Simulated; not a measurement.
# Y2Mn2O7: which magnetic order is lowest

Wanted: the moments of Y2Mn2O7 and the energy of each order that was tried.

Calculated with an electronic-structure code; PBEsol with U = 4 eV on Mn d; plane-wave spin-polarised DFT, collinear, default PAW files, self-consistent single point.

Most raw output is cut from this account.

### 1. The structure

The structure is cubic, space group Fd-3m (No. 227). Conventional cell: a = 9.910 Å, b = 9.910 Å, c = 9.910 Å, α = 90.00°, β = 90.00°, γ = 90.00°. Nearest to Y lie 8 O at 2.15 to 2.45 Å. Nearest to Mn lie 6 O at 1.91 Å. O has 2 Mn at 1.91 Å and 2 Y at 2.45 Å nearest. Nearest to O lie 4 Y at 2.15 Å. Farther neighbours and most contacts between anions are not listed.

Coordinates:

```cif
data_structure
_symmetry_space_group_name_H-M 'P 1'
_symmetry_Int_Tables_number 1
_cell_length_a 7.0074
_cell_length_b 7.0074
_cell_length_c 7.0074
_cell_angle_alpha 60.000
_cell_angle_beta 60.000
_cell_angle_gamma 60.000
_cell_volume 243.30
loop_
_atom_site_label
_atom_site_type_symbol
_atom_site_fract_x
_atom_site_fract_y
_atom_site_fract_z
_atom_site_occupancy
Y1 Y 0.12500 0.12500 0.12500 1
Y2 Y 0.62500 0.12500 0.12500 1
Y3 Y 0.12500 0.12500 0.62500 1
Y4 Y 0.12500 0.62500 0.12500 1
Mn5 Mn 0.62500 0.62500 0.62500 1
Mn6 Mn 0.12500 0.62500 0.62500 1
Mn7 Mn 0.62500 0.62500 0.12500 1
Mn8 Mn 0.62500 0.12500 0.62500 1
O9 O 0.54712 0.95288 0.95288 1
O10 O 0.70288 0.29712 0.70288 1
O11 O 0.95288 0.54712 0.54712 1
O12 O 0.29712 0.70288 0.29712 1
O13 O 0.95288 0.54712 0.95288 1
O14 O 0.70288 0.70288 0.29712 1
O15 O 0.54712 0.95288 0.54712 1
O16 O 0.29712 0.29712 0.70288 1
O17 O 0.70288 0.29712 0.29712 1
O18 O 0.95288 0.95288 0.54712 1
O19 O 0.29712 0.70288 0.70288 1
O20 O 0.54712 0.54712 0.95288 1
O21 O 0.00000 0.00000 0.00000 1
O22 O 0.25000 0.25000 0.25000 1
```

### 2. Start 1: ferro ++++

A self-consistent run from these starting moments shows which magnetic state they lead to.

All moments start parallel, the simplest order.

File input.yaml:

```yaml
crystal:
  lattice:
    - [0.0, 4.95495, 4.95495]
    - [4.95495, 0.0, 4.95495]
    - [4.95495, 4.95495, 0.0]
  atoms:
    - { symbol: "Y", position: [0.125, 0.125, 0.125] }
    - { symbol: "Y", position: [0.625, 0.125, 0.125] }
    - { symbol: "Y", position: [0.125, 0.125, 0.625] }
    - { symbol: "Y", position: [0.125, 0.625, 0.125] }
    - { symbol: Mn, position: [0.625, 0.625, 0.625], spin: 4.5 }
    - { symbol: Mn, position: [0.125, 0.625, 0.625], spin: 4.5 }
    - { symbol: Mn, position: [0.625, 0.625, 0.125], spin: 4.5 }
    - { symbol: Mn, position: [0.625, 0.125, 0.625], spin: 4.5 }
    - { symbol: O, position: [0.54712, 0.95288, 0.95288] }
    - { symbol: O, position: [0.70288, 0.29712, 0.70288] }
    - { symbol: O, position: [0.95288, 0.54712, 0.54712] }
    - { symbol: O, position: [0.29712, 0.70288, 0.29712] }
    - { symbol: O, position: [0.95288, 0.54712, 0.95288] }
    - { symbol: O, position: [0.70288, 0.70288, 0.29712] }
    - { symbol: O, position: [0.54712, 0.95288, 0.54712] }
    - { symbol: O, position: [0.29712, 0.29712, 0.70288] }
    - { symbol: O, position: [0.70288, 0.29712, 0.29712] }
    - { symbol: O, position: [0.95288, 0.95288, 0.54712] }
    - { symbol: O, position: [0.29712, 0.70288, 0.70288] }
    - { symbol: O, position: [0.54712, 0.54712, 0.95288] }
    - { symbol: O, position: [0.0, 0.0, 0.0] }
    - { symbol: O, position: [0.25, 0.25, 0.25] }
magnetization:
  spin_polarized: true
kpoints:
  mp_grid: { grid: [4, 4, 4] }
hamiltonian:
  xc: pbesol
  hubbard: { sites: [{ species: Mn, l: d, u_eff: 4.0 }] }
scf:
  occupations: { method: fermi_dirac, width: 0.05 }
checkpoint:
  write: ground.run
  compress: false
  write_wavefunctions: false
  write_every: 100000
```

Run with:

```console
> dft run input.yaml --threads 32 --pin off --max-ram 143360MiB --backend cuda --events-out ev --progress --plain --runs-dir out
```

Elapsed: 2.3 s, on 1 × NVIDIA GB200 with 32 threads of Arm Neoverse V2, shared host; peak memory 1.3 GiB; 11 s of CPU time.

Site moment by atom:

```csv
atom,site moment (μB)
Y1,0.01
Y2,0.01
Y3,0.01
Y4,0.01
Mn5,2.77
Mn6,2.77
Mn7,2.77
Mn8,2.77
O9,-0.07
O10,-0.07
O11,-0.07
O12,-0.07
O13,-0.07
O14,-0.07
O15,-0.07
O16,-0.07
O17,-0.07
O18,-0.07
O19,-0.07
O20,-0.07
O21,-0.01
O22,-0.01
```

The run ends ferromagnetic, with moments up to 2.77 μB.

### 3. Start 2: antiferro ++−−

Opposed moments come next; the k mesh has the same density, so that energies compare.

To compare like with like, the orbital state of the lowest run so far is carried over.

Changes to input.yaml since step 2:

```diff
@@ -12,4 +12,4 @@
     - { symbol: Mn, position: [0.125, 0.625, 0.625], spin: 4.5 }
-    - { symbol: Mn, position: [0.625, 0.625, 0.125], spin: 4.5 }
-    - { symbol: Mn, position: [0.625, 0.125, 0.625], spin: 4.5 }
+    - { symbol: Mn, position: [0.625, 0.625, 0.125], spin: -4.5 }
+    - { symbol: Mn, position: [0.625, 0.125, 0.625], spin: -4.5 }
     - { symbol: O, position: [0.54712, 0.95288, 0.95288] }
@@ -34,5 +34,68 @@
   xc: pbesol
-  hubbard: { sites: [{ species: Mn, l: d, u_eff: 4.0 }] }
+  hubbard:
+    occupation_matrices:
+      a4_more:
+        matrix:
+          - [0.9525, 0.053, 0.053, 0.0, 0.1059]
+          - [0.053, 0.7226, 0.132, 0.0917, -0.132]
+          - [0.053, 0.132, 0.7226, -0.0917, -0.132]
+          - [0.0, 0.0917, -0.0917, 0.9525, 0.0]
+          - [0.1059, -0.132, -0.132, 0.0, 0.7226]
+      a4_less:
+        matrix:
+          - [0.1309, -0.024, -0.024, 0.0, -0.048]
+          - [-0.024, 0.2175, -0.0663, -0.0415, 0.0663]
+          - [-0.024, -0.0663, 0.2175, 0.0415, 0.0663]
+          - [0.0, -0.0415, 0.0415, 0.1309, 0.0]
+          - [-0.048, 0.0663, 0.0663, 0.0, 0.2175]
+      a5_more:
+        matrix:
+          - [0.9525, -0.053, 0.053, 0.0, -0.1059]
+          - [-0.053, 0.7226, -0.132, -0.0917, -0.132]
+          - [0.053, -0.132, 0.7226, -0.0917, 0.132]
+          - [0.0, -0.0917, -0.0917, 0.9525, 0.0]
+          - [-0.1059, -0.132, 0.132, 0.0, 0.7226]
+      a5_less:
+        matrix:
+          - [0.1309, 0.024, -0.024, 0.0, 0.048]
+          - [0.024, 0.2175, 0.0663, 0.0415, 0.0663]
+          - [-0.024, 0.0663, 0.2175, 0.0415, -0.0663]
+          - [0.0, 0.0415, 0.0415, 0.1309, 0.0]
+          - [0.048, 0.0663, -0.0663, 0.0, 0.2175]
+      a6_more:
+        matrix:
+          - [0.9525, -0.053, -0.053, 0.0, 0.1059]
+          - [-0.053, 0.7226, 0.132, -0.0917, 0.132]
+          - [-0.053, 0.132, 0.7226, 0.0917, 0.132]
+          - [0.0, -0.0917, 0.0917, 0.9525, 0.0]
+          - [0.1059, 0.132, 0.132, 0.0, 0.7226]
+      a6_less:
+        matrix:
+          - [0.1309, 0.024, 0.024, 0.0, -0.048]
+          - [0.024, 0.2175, -0.0663, 0.0415, -0.0663]
+          - [0.024, -0.0663, 0.2175, -0.0415, -0.0663]
+          - [0.0, 0.0415, -0.0415, 0.1309, 0.0]
+          - [-0.048, -0.0663, -0.0663, 0.0, 0.2175]
+      a7_more:
+        matrix:
+          - [0.9525, 0.053, -0.053, 0.0, -0.1059]
+          - [0.053, 0.7226, -0.132, 0.0917, 0.132]
+          - [-0.053, -0.132, 0.7226, 0.0917, -0.132]
+          - [0.0, 0.0917, 0.0917, 0.9525, 0.0]
+          - [-0.1059, 0.132, -0.132, 0.0, 0.7226]
+      a7_less:
+        matrix:
+          - [0.1309, -0.024, 0.024, 0.0, 0.048]
+          - [-0.024, 0.2175, 0.0663, -0.0415, -0.0663]
+          - [0.024, 0.0663, 0.2175, -0.0415, 0.0663]
+          - [0.0, -0.0415, -0.0415, 0.1309, 0.0]
+          - [0.048, -0.0663, 0.0663, 0.0, 0.2175]
+    sites:
+      - { site: 4, l: d, u_eff: 4.0, starting_ns: [{ spin: up, occupation_matrix: a4_more }, { spin: down, occupation_matrix: a4_less }] }
+      - { site: 5, l: d, u_eff: 4.0, starting_ns: [{ spin: up, occupation_matrix: a5_more }, { spin: down, occupation_matrix: a5_less }] }
+      - { site: 6, l: d, u_eff: 4.0, starting_ns: [{ spin: up, occupation_matrix: a6_less }, { spin: down, occupation_matrix: a6_more }] }
+      - { site: 7, l: d, u_eff: 4.0, starting_ns: [{ spin: up, occupation_matrix: a7_less }, { spin: down, occupation_matrix: a7_more }] }
 scf:
   occupations: { method: fermi_dirac, width: 0.05 }
+  lower_state_search: "off"
 checkpoint:
```

Run time: 2.3 s. Hardware: 1 × NVIDIA GB200 with 32 threads; peak memory 1.3 GiB; 14 s of CPU time.

Site moment by atom:

```csv
atom,site moment (μB)
Y1,0.00
Y2,0.00
Y3,0.00
Y4,0.00
Mn5,2.72
Mn6,2.72
Mn7,-2.72
Mn8,-2.72
O9,0.05
O10,0.00
O11,-0.05
O12,0.00
O13,0.00
O14,0.00
O15,0.00
O16,0.00
O17,0.05
O18,0.00
O19,-0.05
O20,0.00
O21,0.00
O22,0.00
```

The run ends antiferromagnetic, with moments up to 2.72 μB, 4.28 meV an atom above the first run in free energy.

### 4. Order 3, typed as ferri +++−

To compare like with like, the orbital state of the lowest run so far is carried over.

Changes to input.yaml since step 3:

```diff
@@ -12,3 +12,3 @@
     - { symbol: Mn, position: [0.125, 0.625, 0.625], spin: 4.5 }
-    - { symbol: Mn, position: [0.625, 0.625, 0.125], spin: -4.5 }
+    - { symbol: Mn, position: [0.625, 0.625, 0.125], spin: 4.5 }
     - { symbol: Mn, position: [0.625, 0.125, 0.625], spin: -4.5 }
@@ -95,3 +95,3 @@
       - { site: 5, l: d, u_eff: 4.0, starting_ns: [{ spin: up, occupation_matrix: a5_more }, { spin: down, occupation_matrix: a5_less }] }
-      - { site: 6, l: d, u_eff: 4.0, starting_ns: [{ spin: up, occupation_matrix: a6_less }, { spin: down, occupation_matrix: a6_more }] }
+      - { site: 6, l: d, u_eff: 4.0, starting_ns: [{ spin: up, occupation_matrix: a6_more }, { spin: down, occupation_matrix: a6_less }] }
       - { site: 7, l: d, u_eff: 4.0, starting_ns: [{ spin: up, occupation_matrix: a7_less }, { spin: down, occupation_matrix: a7_more }] }
```

It took 2.3 s on 1 × NVIDIA GB200 with 32 threads; peak memory 1.3 GiB.

Site moment by atom:

```csv
atom,site moment (μB)
Y1,0.00
Y2,0.00
Y3,0.00
Y4,0.01
Mn5,2.74
Mn6,2.74
Mn7,2.74
Mn8,-2.70
O9,-0.01
O10,-0.01
O11,-0.06
O12,-0.06
O13,-0.06
O14,-0.06
O15,-0.01
O16,-0.01
O17,-0.01
O18,-0.01
O19,-0.06
O20,-0.06
O21,0.00
O22,0.00
```

The run ends ferrimagnetic, with moments up to 2.74 μB, 3.22 meV an atom above the first run in free energy.

### 5. The states side by side

Lowest of the starts tried; no proof of the ground state. Ranking, by row:

```csv
typed order,final state,order kept,energy over the lowest (meV an atom),energy (meV a magnetic atom),largest moment (μB),net moment (μB a cell),atoms
ferro ++++,ferromagnetic,yes,0,0,2.767,12,22
ferri +++-,ferrimagnetic,yes,3.219,17.7,2.745,6,22
antiferro ++--,antiferromagnetic,yes,4.281,23.55,2.722,0,22
```

### 6. Do the couplings give these energies?

Couplings from a run on the lowest state (constrained moments), for some of the shells:

```csv
pair,distance (Å),mean J (meV),range within the shell (meV)
Mn–Mn,3.50,3.12,0
Mn–Mn,6.07,-0.0236,0
Mn–Mn,7.01,0.0754,0.46
```

With E = −Σ J e·e over ordered pairs, summed pair by pair out to 7.83 Å, the orders cost (meV a magnetic atom):

```csv
typed order,self-consistent,from the couplings
ferro ++++,0.0,0.0
ferri +++-,17.7,18.2
antiferro ++--,23.5,24.3
```

### 7. Outcome

```
lowest state found                : ferromagnetic (typed ferro ++++)
largest site moment in that state : 2.77 μB
net moment a cell in that state   : 12 μB
next state                        : ferrimagnetic, 17.7 meV a magnetic atom higher
```

Of the runs that finished, the ferromagnetic state from the start «ferro ++++» lies lowest, with moments up to 2.77 μB, 18 meV a magnetic atom below the next, a ferrimagnetic state. The moments on Mn change by no more than 3 % between the orders, so they keep their size. The couplings rank the orders as the self-consistent runs do; the largest miss is 0.727 meV, on an order at 23.5 meV.

Caveats: Only the starts of this study were tried; further patterns, canted and longer-period orders are not in the ranking. The cell is a database entry; whether it is the phase that this substance takes at low temperature was not checked, so the results belong to this structure alone.

[Logs and program files are shortened in this print: banners, set-up blocks, solver, clock and traceback lines can be left out without a mark of their own.]

[Logs are printed without paths, hosts, clocks, repeated set-up lines and the standing remarks that a program may print on its own settings, such as how far it seeks lower states.]

[Hosts, paths, dates, database ids (printed as entryN), source tags and the programs' standing remarks are cut or masked in the printed files.]

[Where a cell is said to come from a database of computed structures, the database is the Materials Project.]
